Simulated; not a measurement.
## Magnetic state of NaNiO2 from several starts

Wanted: the moments of NaNiO2 and the energy of each order that was tried.

Calculated with an electronic-structure code; PBEsol with U = 6 eV on Ni d; plane-wave spin-polarised DFT, collinear, default PAW files, self-consistent single point.

**Measured values to reproduce.**

For NaNiO2, monoclinic Jahn-Teller distorted layered structure (30 g polycrystalline, solid-state synthesis in O2), “Ordering and Spin Waves in NaNiO2 : A Stacked Quantum Ferromagnet” (2004, arxiv:cond-mat/0409727) gives, by neutron diffraction: moment (ordered moment per Ni, approximate) about 1 μB [only stated as consistent with modelling of very weak magnetic Bragg peaks; no refined …].

**1. Starting point**

Symmetry: C2/m, No. 12, monoclinic system. The conventional cell has a = 5.330 Å, b = 2.860 Å, c = 5.590 Å, α = 90.00°, β = 110.50°, γ = 90.00°. Na has 6 O at 2.29 to 2.34 Å nearest. Nearest to Ni lie 6 O at 1.95 to 2.17 Å. Nearest to O lie 3 Ni at 1.95 to 2.17 Å and 3 Na at 2.29 to 2.34 Å. Farther neighbours and most contacts between anions are not listed.

**2. Order 1, typed as ferro +**

The first start has every moment pointing the same way.

The input, input.yaml:

```yaml
crystal:
  lattice:
    - [2.665, -1.43, 0.0]
    - [2.665, 1.43, 0.0]
    - [-1.9576592612, 0.0, 5.2359975379]
  atoms:
    - { symbol: Na, position: [0.5, 0.5, 0.5] }
    - { symbol: Ni, position: [0.0, 0.0, 0.0], spin: 2.0 }
    - { symbol: O, position: [0.278, 0.278, 0.795] }
    - { symbol: O, position: [0.722, 0.722, 0.205] }
magnetization:
  spin_polarized: true
kpoints:
  mp_grid: { grid: [12, 12, 6] }
hamiltonian:
  xc: pbesol
  hubbard: { sites: [{ species: Ni, l: d, u_eff: 6.0 }] }
scf:
  occupations: { method: fermi_dirac, width: 0.05 }
checkpoint:
  write: ground.run
  compress: false
  write_wavefunctions: false
  write_every: 100000
output:
  write_density: true
  write_potential: true
  elf: true
  volumetric_format: npy
```

Started as:

```bash
$ dft run input.yaml --threads 2 --pin off --max-ram 5120MiB --backend cpu --events-out ev --progress --plain --runs-dir out
```

Numbers of over 12 decimals in the logs are rounded to 6 here.

Log:

```text
Na: projections on atomic orbitals take those of the free atom [He] 2s2 2p6 3s1, of charge +0.00 (hamiltonian.pseudopotentials.projection_atoms); the dataset's partial waves leave at most 1.8e-8 of an orbital's norm unspanned inside its sphere
Ni: projections on atomic orbitals take those of the free atom [Ne] 3s2 3p6 3d8 4s2, of charge +0.00 (hamiltonian.pseudopotentials.projection_atoms); the dataset's partial waves leave at most 1.6e-6 of an orbital's norm unspanned inside its sphere
O: projections on atomic orbitals take those of the free atom [He] 2s2 2p4, of charge +0.00 (hamiltonian.pseudopotentials.projection_atoms); the dataset's partial waves leave at most 1.9e-8 of an orbital's norm unspanned inside its sphere
Engine: dft, aarch64-unknown-linux-gnu
Pseudopotentials: kind: paw
Pseudopotential: Na, paw, valence charge 9, recommended cutoff 420 eV (normal), Na.paw
Pseudopotential: Ni, paw, valence charge 18, recommended cutoff 420 eV (normal), Ni.paw
Pseudopotential: O, paw, valence charge 6, recommended cutoff 420 eV (normal), O.paw
Functional definition: PBEsol
  exchange = pbesol_x
  correlation = pbesol_c
Crystal: 4 atoms, lattice volume = 39.908 Å³
Basis set: ecut = 420 eV, 775 PW (Γ)
Bands: 25, of which v1, the nominal top of the filled ones, is band 20 counted from 1 (19 counted from 0)
Symmetry: 4 space group operations
Space group: C2/m (ITA 12), of the structure as read, at distance tolerance 3.4e-5 Å
Magnetic group: BNS 12.58 (UNI 65), of the structure as read, at distance tolerance 3.4e-5 Å
k-points: 242 of 864
Non-local potential: Na, projectors of the file, l = 0: 3, l = 1: 2, l = 2: 1
Non-local potential: Ni, projectors of the file, l = 0: 3, l = 1: 2, l = 2: 3, l = 3: 1
Non-local potential: O, projectors of the file, l = 0: 2, l = 1: 2, l = 2: 1
PAW form: soft (Blöchl's): semilocal exchange-correlation on the pseudo side does not see the compensation charge
PAW frozen core: Na, regenerated for the run's functional, and the local potential with it (the file was generated under x = pbe(κ = 0.804, μ = 0.219515), c = pbe(β = 0.066725))
PAW frozen core: Ni, regenerated for the run's functional, and the local potential with it (the file was generated under x = pbe(κ = 0.804, μ = 0.219515), c = pbe(β = 0.066725))
PAW frozen core: O, regenerated for the run's functional, and the local potential with it (the file was generated under x = pbe(κ = 0.804, μ = 0.219515), c = pbe(β = 0.066725))
PAW one-centre angular grid: Na, 110 points (default); XC on 64 Gauss nodes
PAW one-centre angular grid: Ni, 590 points (default); XC on 64 Gauss nodes
PAW one-centre angular grid: O, 110 points (default); XC on 64 Gauss nodes
Initial density: superposition of atomic densities (chi_scale 0.1, normalization cell, long waves kept (reshape's long-wave potential 0.10 eV rms))
Starting moments: Σ|m| = 2 μB on 1 of 4 sites
Initial wavefunctions: pseudopotential atomic-orbital guess
Functional: x = pbesol(κ = 0.804, μ = 0.123457), c = pbesol(β = 0.046)
SCF iter   1: F=—  HF=-8401.909054 eV  |F-HF|=—  |Δ(HF+E_count)|=         —  Δρ=2.60e-1 (↑7.69e-2 ↓2.60e-1)  dr2=3.13e1  dr2_m=4.00e0  M=0.916 μB ∫|m|=0.929 μB  β_m=0.30  ethr=3.10e-3  ⟨swp⟩=5.2  Hψ=46650  notcnv=0
preconditioner: auto → Kerker (q_TF=auto, 2.718 Å⁻¹)  [metal: Δε(μ)=0.004 eV  Ē_g=17.821 eV  σ=0.050 eV  W_gap=0.02  n_scr=16 (ndim 8)  ℏωp=31.7 eV  f_vac=0.000  D(μ)=2.58/eV (n_scr^D=28)]
spin=Collinear: Kerker preconditioning applied to the charge; magnetization (m = ρ↑ − ρ↓) channel mixes plain (no charge-response kernel on spin).
SCF iter   2: F=—  HF=-8398.635641 eV  |F-HF|=—  |Δ(HF+E_count)|=    3.27e0  Δρ=5.77e-2 (↑5.77e-2 ↓5.34e-2)  dr2=1.97e0  dr2_m=1.93e-1  M=1.400 μB ∫|m|=1.458 μB  β_m=0.30  ethr=3.10e-3  ⟨swp⟩=3.3  Hψ=31027  notcnv=0  defer=70
SCF iter   3: F=—  HF=-8398.914058 eV  |F-HF|=—  |Δ(HF+E_count)|=   2.78e-1  Δρ=4.60e-2 (↑3.91e-2 ↓4.60e-2)  dr2=6.69e-1  dr2_m=3.44e-1  M=1.000 μB ∫|m|=1.240 μB  β_m=0.30  ethr=3.10e-3  ⟨swp⟩=2.7  Hψ=24150  notcnv=0  defer=259
SCF iter   4: F=—  HF=-8399.236945 eV  |F-HF|=—  |Δ(HF+E_count)|=   3.23e-1  Δρ=2.34e-2 (↑2.01e-2 ↓2.34e-2)  dr2=1.50e-1  dr2_m=1.40e-1  M=1.000 μB ∫|m|=1.302 μB  β_m=1.00  ethr=1.71e-3  ⟨swp⟩=2.7  Hψ=27534  notcnv=0  defer=297
SCF iter   5: F=—  HF=-8399.471831 eV  |F-HF|=—  |Δ(HF+E_count)|=   2.35e-1  Δρ=1.90e-2 (↑1.30e-2 ↓1.90e-2)  dr2=4.50e-1  dr2_m=7.72e-3  M=1.000 μB ∫|m|=1.364 μB  β_m=1.00  ethr=3.86e-4  ⟨swp⟩=2.6  Hψ=23854  notcnv=0  defer=297
SCF iter   6: F=—  HF=-8399.587523 eV  |F-HF|=—  |Δ(HF+E_count)|=   1.16e-1  Δρ=6.30e-3 (↑6.30e-3 ↓5.64e-3)  dr2=6.68e-2  dr2_m=4.78e-4  M=1.000 μB ∫|m|=1.380 μB  β_m=1.00  ethr=3.86e-4  ⟨swp⟩=2.9  Hψ=20637  notcnv=0  defer=312
SCF iter   7: F=—  HF=-8399.654068 eV  |F-HF|=—  |Δ(HF+E_count)|=   6.65e-2  Δρ=3.39e-3 (↑2.61e-3 ↓3.39e-3)  dr2=2.54e-2  dr2_m=2.82e-4  M=1.000 μB ∫|m|=1.391 μB  β_m=0.30  ethr=1.71e-4  ⟨swp⟩=2.2  Hψ=21408  notcnv=0  defer=322
Mixer restart at iter 7: flushing history
spin-set hold released at iteration 7 (site moments contracting): the magnetisation degrees of freedom join the quasi-Newton model from the next iteration; the mixer history was flushed
SCF iter   8: F=—  HF=-8399.700093 eV  |F-HF|=—  |Δ(HF+E_count)|=   4.60e-2  Δρ=3.29e-3 (↑1.90e-3 ↓3.29e-3)  dr2=2.13e-2  dr2_m=8.02e-4  M=1.000 μB ∫|m|=1.403 μB  β_m=0.65  ethr=6.51e-5  ⟨swp⟩=1.9  Hψ=12846  notcnv=0  defer=320
SCF iter   9: F=—  HF=-8399.754226 eV  |F-HF|=—  |Δ(HF+E_count)|=   5.41e-2  Δρ=3.24e-3 (↑1.51e-3 ↓3.24e-3)  dr2=1.18e-2  dr2_m=1.42e-3  M=1.000 μB ∫|m|=1.448 μB  β_m=0.82  ethr=5.47e-5  ⟨swp⟩=2.1  Hψ=19269  notcnv=0  defer=319
[...]
SCF iter  11: F=—  HF=-8399.752818 eV  |F-HF|=—  |Δ(HF+E_count)|=   4.01e-3  Δρ=1.32e-3 (↑1.32e-3 ↓5.85e-4)  dr2=1.64e-3  dr2_m=1.60e-4  M=1.000 μB ∫|m|=1.472 μB  β_m=0.80  ethr=3.02e-5  ⟨swp⟩=2.0  Hψ=22938  notcnv=0  defer=319
SCF iter  12: F=—  HF=-8399.752723 eV  |F-HF|=—  |Δ(HF+E_count)|=   9.50e-5  Δρ=9.51e-4 (↑9.51e-4 ↓6.52e-4)  dr2=7.50e-4  dr2_m=5.55e-5  M=1.000 μB ∫|m|=1.485 μB  β_m=0.90  ethr=4.20e-6  ⟨swp⟩=2.0  Hψ=14383  notcnv=0  defer=319
SCF iter  13: F=—  HF=-8399.752708 eV  |F-HF|=—  |Δ(HF+E_count)|=   1.48e-5  Δρ=6.55e-4 (↑3.16e-4 ↓6.55e-4)  dr2=2.74e-4  dr2_m=1.19e-5  M=1.000 μB ∫|m|=1.494 μB  β_m=0.95  ethr=1.92e-6  ⟨swp⟩=2.0  Hψ=16650  notcnv=0  defer=319
SCF iter  14: F=—  HF=-8399.752726 eV  |F-HF|=—  |Δ(HF+E_count)|=   1.76e-5  Δρ=3.91e-4 (↑2.35e-4 ↓3.91e-4)  dr2=9.02e-5  dr2_m=3.56e-6  M=1.000 μB ∫|m|=1.497 μB  β_m=0.88  ethr=7.03e-7  ⟨swp⟩=2.3  Hψ=18789  notcnv=0  defer=319
SCF iter  15: F=—  HF=-8399.752715 eV  |F-HF|=—  |Δ(HF+E_count)|=   1.02e-5  Δρ=9.95e-5 (↑9.95e-5 ↓3.38e-5)  dr2=3.85e-6  dr2_m=1.06e-6  M=1.000 μB ∫|m|=1.500 μB  β_m=0.94  ethr=2.31e-7  ⟨swp⟩=2.0  Hψ=16456  notcnv=0  defer=319
SCF iter  16: F=—  HF=-8399.752718 eV  |F-HF|=—  |Δ(HF+E_count)|=   2.33e-6  Δρ=6.86e-5 (↑6.86e-5 ↓2.18e-5)  dr2=3.11e-6  dr2_m=3.50e-7  M=1.000 μB ∫|m|=1.502 μB  β_m=0.97  ethr=9.88e-9  ⟨swp⟩=2.4  Hψ=19041  notcnv=0  defer=319
SCF iter  17: F=—  HF=-8399.752718 eV  |F-HF|=—  |Δ(HF+E_count)|=   3.86e-7  Δρ=3.17e-5 (↑1.12e-5 ↓3.17e-5)  dr2=4.73e-7  dr2_m=9.99e-8  M=1.000 μB ∫|m|=1.503 μB  β_m=0.97  ethr=7.99e-9  ⟨swp⟩=2.5  Hψ=18598  notcnv=0  defer=319
iter 18 met the thresholds in force, and the SCF goes on: an eigenvalue changes by 1.30 meV, over its tolerance of 0.50 meV (output.eigenvalues, Limitations)
SCF iter  18: F=-8399.752718 eV  HF=-8399.752718 eV  |F-HF|=4.77e-8  |Δ(HF+E_count)|=   6.15e-8  Δρ=1.28e-5 (↑6.69e-6 ↓1.28e-5)  dr2=9.65e-8  dr2_m=7.07e-9  M=1.000 μB ∫|m|=1.503 μB  β_m=0.99  ethr=2.56e-10  ⟨swp⟩=4.3  Hψ=39531  notcnv=0
SCF iter  19: F=-8399.752718 eV  HF=-8399.752718 eV  |F-HF|=1.68e-9  |Δ(HF+E_count)|=   1.22e-8  Δρ=2.94e-6 (↑1.97e-6 ↓2.94e-6)  dr2=6.67e-9  dr2_m=4.64e-10  M=1.000 μB ∫|m|=1.503 μB  ethr=2.47e-10  ⟨swp⟩=1.0  Hψ=32144  notcnv=0
SCF 1 converged in 19 iterations: F = -8399.752718 eV  dr2 = 6.67e-9
  greatest PAW one-centre occupation: 1.001 electrons in one spin orbital (limit 2), on the Ni atom at site 1 (counted from 0), in its partial waves of l = 1
SCF converged after 19 iterations
an eigenvalue changed by more than its tolerance at an iteration that met the thresholds in force, so the SCF went on 1 time: the last check found none over its tolerance
Magnetization: 1.0000 μB (20.0000 up, 19.0000 down)
Absolute magnetization: 1.5101 μB (∫|ρ↑−ρ↓|, with the PAW one-centre terms)
Spin contamination: 0.1615 ħ² per cell (⟨S²⟩ above its minimum at these occupations)
Per-site moments (μB) at R_I (Å): [(0.000988669, 0.945011), (1.148702, 0.805007), (-0.090981, 0.805007), (-0.090981, 0.805007)]
Free energy (F): -8399.752718 eV
Harris-Foulkes:  -8399.752718 eV  (|F-HF|=1.68e-9)
Internal energy: -8399.749544 eV  (E = F + TS)
E sigma→0 (E₀):  -8399.751131 eV
Entropy (-TS):   -0.003175 eV (-0.794 meV/atom)
Fermi energy:    8.804444 eV
--- Per-component energies (eV) ---
  E_band       = -611.519677
  E_kinetic    = 744.769162
  E_local      = -6192.040574  (includes V_loc(G=0)·N_el)
  E_nonlocal   = 848.124838
  E_hartree    = 2488.030672
  E_xc         = -267.211527
  E_vxc        = -344.206182  (∫ρ·V_xc dr)
  E_hubbard    = 1.833643  (on-site DFT+U / exact-exchange correction)
  E_vhub       = -21.005147  (the Hubbard potential's part of the band-sum identity)
  E_paw        = -2147.762294  (= ΣΔE_a)
  E_vpaw       = -623.224548  (= ΣTr[D̂ρ^β])
  E_aug_tail   = 0.005088  (compensation charges beyond the density's cutoff)
  E_ewald      = -3875.821109
  E_core_change = 0.322558  (= ΣΔE_core)
  E_smearing   = -0.003175  (= −TS)
  E_closure    = -0.000000  (closes the sum)
  Σ components = -8399.752718   (vs F -8399.752718, Δ=0.00e0)
--- Band table (eV; the first three rows and the last of 484) ---
  k-point 0 ↑: bands = [... 16 lower, 7.5776, 7.7632, 7.8813, 8.7950, 9.7809, 13.1208, 16.8677, 19.1516, ... 1 higher]
  k-point 1 ↑: bands = [... 16 lower, 7.3435, 7.7451, 7.8491, 8.8176, 9.7984, 13.4756, 16.7291, 19.0385, ... 1 higher]
  k-point 2 ↑: bands = [... 16 lower, 6.8351, 7.7094, 7.8014, 8.8584, 9.8326, 14.3349, 16.2272, 18.8620, ... 1 higher]
  k-point 241 ↓: bands = [... 16 lower, 6.3425, 6.6478, 6.9721, 11.5111, 11.6878, 18.0854, 18.5566, 19.4655, ... 1 higher]
Occupation matrices written to <dir>
```

Elapsed: 30 s, on 2 threads of Arm Neoverse V1, shared host; peak memory 0.67 GiB.

In the SCF lines HF is the Harris–Foulkes energy and dr2 the Hartree energy of the density residual, in eV; the loop may stop once dr2 is under the threshold and the program's other checks hold. Hψ counts applications of the Hamiltonian.

Site moment by atom:

| atom | site moment (μB) |
| --- | --- |
| Na1 | 0.00 |
| Ni2 | 1.15 |
| O3 | -0.09 |
| O4 | -0.09 |

The run ends ferromagnetic, with moments up to 1.15 μB.

Spin density in the ac plane of the conventional cell at fractional y = 0.000, with atoms of Na and Ni and O within 0.2 Å of it.

Ten even steps from '0' (-0.2 e/Å³) to '9' (3.6 e/Å³), each cell a mean:
```
730000000000004
100000000000000
000000000000000
000000000000000
000000000000000
000000000000000
000000000000000
000000000000000
000000000000000
000000000000000
000000000000000
000000000000000
000000000000000
210000000000002
920000000000017
```
Columns run along a (5.3 Å), rows up along c (5.6 Å), edges of the conventional cell, whose origin can differ from the input's. Atoms in or near the plane, at fractional coordinates: Na at (0.50, 0.50), Ni at (0.00, 0.00), O at (0.28, 0.80), O at (0.72, 0.20).

Valence density in the ac plane of the conventional cell at fractional y = 0.000, with atoms of Na and Ni and O within 0.2 Å of it. It is the smooth field of the valence electrons, not physical close to the nuclei.

Values in e/Å³, 15 rows by 15 columns, each cell a mean:
```
25  5  1  0  1  1  0  0  0  0  0  0  1  5 25
 3  1  1  2  3  3  1  0  0  0  0  0  0  2  5
 0  0  1  4  7  4  1  0  0  0  0  0  0  0  1
 0  0  2  5  6  3  1  0  0  0  0  0  0  0  0
 0  0  1  2  2  1  0  0  0  0  0  0  0  0  0
 0  0  0  0  0  0  0  2  2  1  0  0  0  0  0
 0  0  0  0  0  0  3 11 11  3  0  0  0  0  0
 0  0  0  0  0  1  8 18 12  2  0  0  0  0  0
 0  0  0  0  0  1  4  7  3  0  0  0  0  0  0
 0  0  0  0  0  0  1  1  0  0  1  1  1  0  0
 0  0  0  0  0  0  0  0  0  1  3  4  2  1  0
 0  0  0  0  0  0  0  0  0  2  6  7  3  1  0
 1  1  1  0  0  0  0  0  1  3  5  5  2  0  1
13  7  1  0  0  0  0  0  1  1  2  1  1  1  4
45 14  2  0  0  0  0  0  0  0  0  0  0  3 25
```
Columns run along a (5.3 Å), rows up along c (5.6 Å), edges of the conventional cell, whose origin can differ from the input's. Atoms in or near the plane, at fractional coordinates: Na at (0.50, 0.50), Ni at (0.00, 0.00), O at (0.28, 0.80), O at (0.72, 0.20).

ELF in the ac plane of the conventional cell at fractional y = 0.000, with atoms of Na and Ni and O within 0.2 Å of it. It is the smooth field of the valence electrons, not physical close to the nuclei.

Values, 15 rows by 15 columns, each cell a mean:
```
0.50 0.25 0.16 0.35 0.58 0.59 0.43 0.19 0.10 0.10 0.09 0.10 0.19 0.37 0.52
0.27 0.15 0.41 0.74 0.74 0.73 0.66 0.32 0.09 0.04 0.05 0.09 0.16 0.27 0.36
0.14 0.32 0.74 0.71 0.47 0.65 0.72 0.35 0.07 0.03 0.05 0.08 0.11 0.16 0.20
0.17 0.54 0.81 0.69 0.62 0.78 0.66 0.22 0.03 0.02 0.04 0.06 0.08 0.10 0.10
0.20 0.58 0.80 0.84 0.85 0.72 0.30 0.08 0.09 0.06 0.02 0.04 0.05 0.06 0.06
0.13 0.41 0.67 0.75 0.63 0.27 0.17 0.39 0.49 0.36 0.08 0.02 0.03 0.03 0.03
0.04 0.14 0.32 0.36 0.17 0.16 0.47 0.45 0.49 0.54 0.15 0.02 0.02 0.02 0.02
0.02 0.03 0.05 0.05 0.04 0.37 0.53 0.29 0.45 0.46 0.09 0.09 0.15 0.09 0.03
0.03 0.02 0.02 0.02 0.04 0.34 0.56 0.52 0.46 0.18 0.22 0.50 0.56 0.38 0.14
0.07 0.04 0.04 0.03 0.02 0.11 0.29 0.28 0.13 0.29 0.68 0.82 0.80 0.65 0.33
0.09 0.07 0.07 0.06 0.04 0.02 0.03 0.05 0.28 0.70 0.82 0.78 0.82 0.73 0.38
0.12 0.13 0.10 0.08 0.05 0.03 0.03 0.14 0.55 0.76 0.56 0.51 0.78 0.68 0.25
0.24 0.25 0.15 0.10 0.06 0.04 0.04 0.19 0.58 0.73 0.59 0.69 0.76 0.40 0.14
0.43 0.38 0.25 0.13 0.07 0.05 0.06 0.15 0.45 0.68 0.73 0.70 0.42 0.15 0.25
0.64 0.45 0.25 0.12 0.15 0.18 0.14 0.11 0.21 0.37 0.41 0.28 0.15 0.25 0.49
```
Columns run along a (5.3 Å), rows up along c (5.6 Å), edges of the conventional cell, whose origin can differ from the input's. Atoms in or near the plane, at fractional coordinates: Na at (0.50, 0.50), Ni at (0.00, 0.00), O at (0.28, 0.80), O at (0.72, 0.20).

**3. Order 2, typed as antiferro q=(0,1/2,1/2) +−**

Wavevectors q are in fractions of the reciprocal vectors of the first cell as typed.

Opposed moments come next; the k mesh has the same density, so that energies compare.

The shells start from the occupation matrices of the lowest run so far, in the hope that the orders share one orbital state.

This order needs a doubled cell of 8 atoms.

The input, input.yaml:

```yaml
crystal:
  lattice:
    - [2.665, -1.43, 0.0]
    - [5.33, 2.86, 0.0]
    - [0.7073407388, 1.43, 5.2359975379]
  atoms:
    - { symbol: Na, position: [0.5, 0.0, 0.5] }
    - { symbol: Na, position: [0.5, 0.5, 0.5] }
    - { symbol: Ni, position: [0.0, 0.0, 0.0], spin: 2.0 }
    - { symbol: Ni, position: [0.0, 0.5, 0.0], spin: -2.0 }
    - { symbol: O, position: [0.278, 0.7415, 0.795] }
    - { symbol: O, position: [0.278, 0.2415, 0.795] }
    - { symbol: O, position: [0.722, 0.2585, 0.205] }
    - { symbol: O, position: [0.722, 0.7585, 0.205] }
magnetization:
  spin_polarized: true
kpoints:
  mp_grid: { grid: [12, 6, 6] }
hamiltonian:
  xc: pbesol
  hubbard:
    occupation_matrices:
      a1_more:
        matrix:
          - [0.9975, -0.0013, 0.0, -0.0003, 0.0]
          - [-0.0013, 0.9918, 0.0, -0.004, 0.0]
          - [0.0, 0.0, 0.8031, 0.0, 0.1278]
          - [-0.0003, -0.004, 0.0, 0.9945, 0.0]
          - [0.0, 0.0, 0.1278, 0.0, 0.9137]
      a1_less:
        matrix:
          - [0.9949, 0.0311, 0.0, 0.0251, 0.0]
          - [0.0311, 0.5145, 0.0, -0.3858, 0.0]
          - [0.0, 0.0, 0.5563, 0.0, 0.3176]
          - [0.0251, -0.3858, 0.0, 0.6891, 0.0]
          - [0.0, 0.0, 0.3176, 0.0, 0.7683]
    sites:
      - { site: 2, l: d, u_eff: 6.0, starting_ns: [{ spin: up, occupation_matrix: a1_more }, { spin: down, occupation_matrix: a1_less }] }
      - { site: 3, l: d, u_eff: 6.0, starting_ns: [{ spin: up, occupation_matrix: a1_less }, { spin: down, occupation_matrix: a1_more }] }
scf:
  occupations: { method: fermi_dirac, width: 0.05 }
  lower_state_search: "off"
checkpoint:
  write: ground.run
  compress: false
  write_wavefunctions: false
  write_every: 100000
```

Log:

```text
[...]
Crystal: 8 atoms, lattice volume = 79.816 Å³
Basis set: ecut = 420 eV, 1557 PW (Γ)
Bands: 50, of which v1, the nominal top of the filled ones, is band 39 counted from 1 (38 counted from 0)
Symmetry: 2 space group operations
[...]
k-points: 220 of 432
[...]
Starting moments: Σ|m| = 4 μB on 2 of 8 sites
Starting magnetic order: antiferromagnet; a translation exchanges its spin sublattices: spin-degenerate at every k-point
[...]
the translation (0, 0.5, 0) carries every atom to within crystal.symmetry.tolerance of an atom of its element with the starting moment reversed, but both spin channels are solved: the dense FFT box has an odd point count along it
SCF iter   1: F=—  HF=-16804.312186 eV  |F-HF|=—  |Δ(HF+E_count)|=         —  Δρ=1.46e-1 (↑1.46e-1 ↓1.46e-1)  dr2=3.56e1  dr2_m=4.24e0  M=0.000 μB ∫|m|=2.123 μB  β_m=0.30  ethr=3.10e-3  ⟨swp⟩=5.9  Hψ=75574  notcnv=0  defer=70
[...]
SCF iter   2: F=—  HF=-16800.046047 eV  |F-HF|=—  |Δ(HF+E_count)|=    4.27e0  Δρ=6.06e-2 (↑6.06e-2 ↓6.06e-2)  dr2=3.47e0  dr2_m=9.98e-1  M=0.000 μB ∫|m|=2.798 μB  β_m=0.30  ethr=3.10e-3  ⟨swp⟩=3.4  Hψ=49966  notcnv=0  defer=1136
[...]
spin=Collinear: Resta preconditioning applied to the charge; magnetization (m = ρ↑ − ρ↓) channel mixes plain (no charge-response kernel on spin).
SCF iter   3: F=—  HF=-16799.604369 eV  |F-HF|=—  |Δ(HF+E_count)|=   4.42e-1  Δρ=3.77e-2 (↑3.77e-2 ↓3.77e-2)  dr2=1.22e0  dr2_m=4.68e-1  M=-0.000 μB ∫|m|=2.798 μB  β_m=0.30  ethr=3.10e-3  ⟨swp⟩=2.8  Hψ=37014  notcnv=0  defer=1738
[...]
SCF iter  20: F=-16799.488493 eV  HF=-16799.488493 eV  |F-HF|=9.09e-10  |Δ(HF+E_count)|=   1.87e-8  Δρ=2.47e-6 (↑2.47e-6 ↓2.34e-6)  dr2=5.26e-9  dr2_m=1.58e-9  M=0.000 μB ∫|m|=2.855 μB  ethr=9.62e-11  ⟨swp⟩=2.1  Hψ=41056  notcnv=0
SCF 1 converged in 20 iterations: F = -16799.488493 eV  dr2 = 5.26e-9
[...]
SCF converged after 20 iterations
Magnetization: 0.0000 μB (39.0000 up, 39.0000 down)
Absolute magnetization: 2.8708 μB (∫|ρ↑−ρ↓|, with the PAW one-centre terms)
[...]
Per-site moments (μB) at R_I (Å): [(-0.000665462, 0.945011), (0.000665412, 0.945011), (1.109847, 0.805007), (-1.109846, 0.805007), (-0.059903, 0.805007), (0.059904, 0.805007), (-0.059903, 0.805007), (0.059904, 0.805007)]
Free energy (F): -16799.488493 eV
[...]
Internal energy: -16799.484780 eV  (E = F + TS)
E sigma→0 (E₀):  -16799.486637 eV
Entropy (-TS):   -0.003713 eV (-0.464 meV/atom)
Fermi energy:    8.771952 eV
[...]
--- Specified on-site occupations, and those of the state reported ---
  electrons in the specified blocks: 16.4474 specified, 16.4519 found
  site 2 (l=d) ↑: largest change of an orbital's occupation 0.0251; electrons 4.7006 specified, 4.6820 found; spectral distance 0.0229
  site 3 (l=d) ↓: largest change of an orbital's occupation 0.0251; electrons 4.7006 specified, 4.6820 found; spectral distance 0.0229
[...]
Occupation matrices written to <dir>
```

Wall time 98 s (2 threads); peak memory 1.5 GiB; 3.2 min of CPU time.

Site moment by atom:

```
atom  site moment (μB)
 Na1              0.00
 Na2              0.00
 Ni3              1.11
 Ni4             -1.11
  O5             -0.06
  O6              0.06
  O7             -0.06
  O8              0.06
```

The run ends antiferromagnetic, with moments up to 1.11 μB, 2.12 meV an atom above the first run in free energy.

(Part 1 of 2 ends here.)

[Logs and program files are shortened in this print: banners, set-up blocks, solver, clock and traceback lines can be left out without a mark of their own.]

[Logs are printed without paths, hosts, clocks, repeated set-up lines and the standing remarks that a program may print on its own settings, such as how far it seeks lower states.]

[Hosts, paths, dates, database ids (printed as entryN), source tags and the programs' standing remarks are cut or masked in the printed files.]

[Where a cell is said to come from a database of computed structures, the database is the Materials Project.]
